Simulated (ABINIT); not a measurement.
BeTe (F-43m), treated twice.

```xyz
2
Lattice="0.0000 2.8315 2.8315 2.8315 0.0000 2.8315 2.8315 2.8315 0.0000" Properties=species:S:1:pos:R:3 pbc="T T T"
Be    0.0000    0.0000    0.0000
Te    4.2472    4.2472    4.2472
```

The cell and positions are those that the Materials Project relaxed with its own functionals (PBE, PBE+U or r2SCAN), kept fixed. Spin-orbit coupling is left out unless a run names it.

The first (ABINIT, G0W0 on PBE, norm-conserving files, 4×4×4 mesh, 87 bands, screening to 136.1 eV, Godby-Needs plasmon pole) moved the gap on the mesh from 2.03 eV to 2.73 eV.

What gap does the second give (ABINIT, QSGW on PBE, norm-conserving files, 4×4×4 mesh, 87 bands, screening to 136.1 eV, Godby-Needs plasmon pole, carried to self-consistency)?

3.02 eV, that is +0.29 eV from the first. Updating levels and orbitals weakens the screening, and without vertex terms the gap overshoots.

The 4×4×4 mesh is coarse for this cell, which bears on the long-range parts of exchange and screening.

In the updated screening the q = 0 part is built from Kohn-Sham bands under a rigid shift, the other q from the quasiparticle levels.

Wall times in the study that this comes from, which may hold more runs than are used here (ABINIT, PBE, BeTe, 2 atoms, cutoff 49 Ha), all on 8 MPI ranks of Arm Neoverse V1, shared host:

| run | k-mesh | bands | screening cutoff | frequencies | runs | wall time |
| --- | --- | --- | --- | --- | --- | --- |
| SCF | 6×6×6 | – | – | – | 1 | 11 s |
| states at fixed density | 4×4×4 | 95 | – | – | 1 | 18 s |
| screening | 4×4×4 | 87 | 5 Ha | plasmon pole | 1 | 17 s |
| G0W0 self-energy | 4×4×4 | 87 | 5 Ha | plasmon pole | 1 | 4.9 s |
| QSGW self-energy, one cycle | 4×4×4 | 87 | 5 Ha | plasmon pole | 5 | 90 to 98 s each |
| screening, one cycle | 4×4×4 | 87 | 5 Ha | plasmon pole | 8 | 5 to 17 s each |

Each time is that of one step. Some steps read the files of earlier runs, which need not all be listed here.

[Paths, hosts, dates, memory and timing lines, banners, echoed tables and standing remarks are left out of the program output.]

[Logs are printed without paths, hosts, clocks, repeated set-up lines and the standing remarks that a program may print on its own settings, such as how far it seeks lower states.]

[Runs of the session that timed out or met a known fault of the program may be left out.]

[Hosts, paths, dates, database ids (printed as entryN), source tags and the programs' standing remarks are cut or masked in the printed files.]

[G0W0 gaps are taken among the corrected bands and points alone; a level outside them can change the order at an edge.]

[Where the unnamed code stands beside ABINIT at settings called matched, ABINIT's density can come from a denser mesh and the files from another edition; pairs whose starting gaps differed by over 0.03 eV were left out, so agreement reads better than it is.]
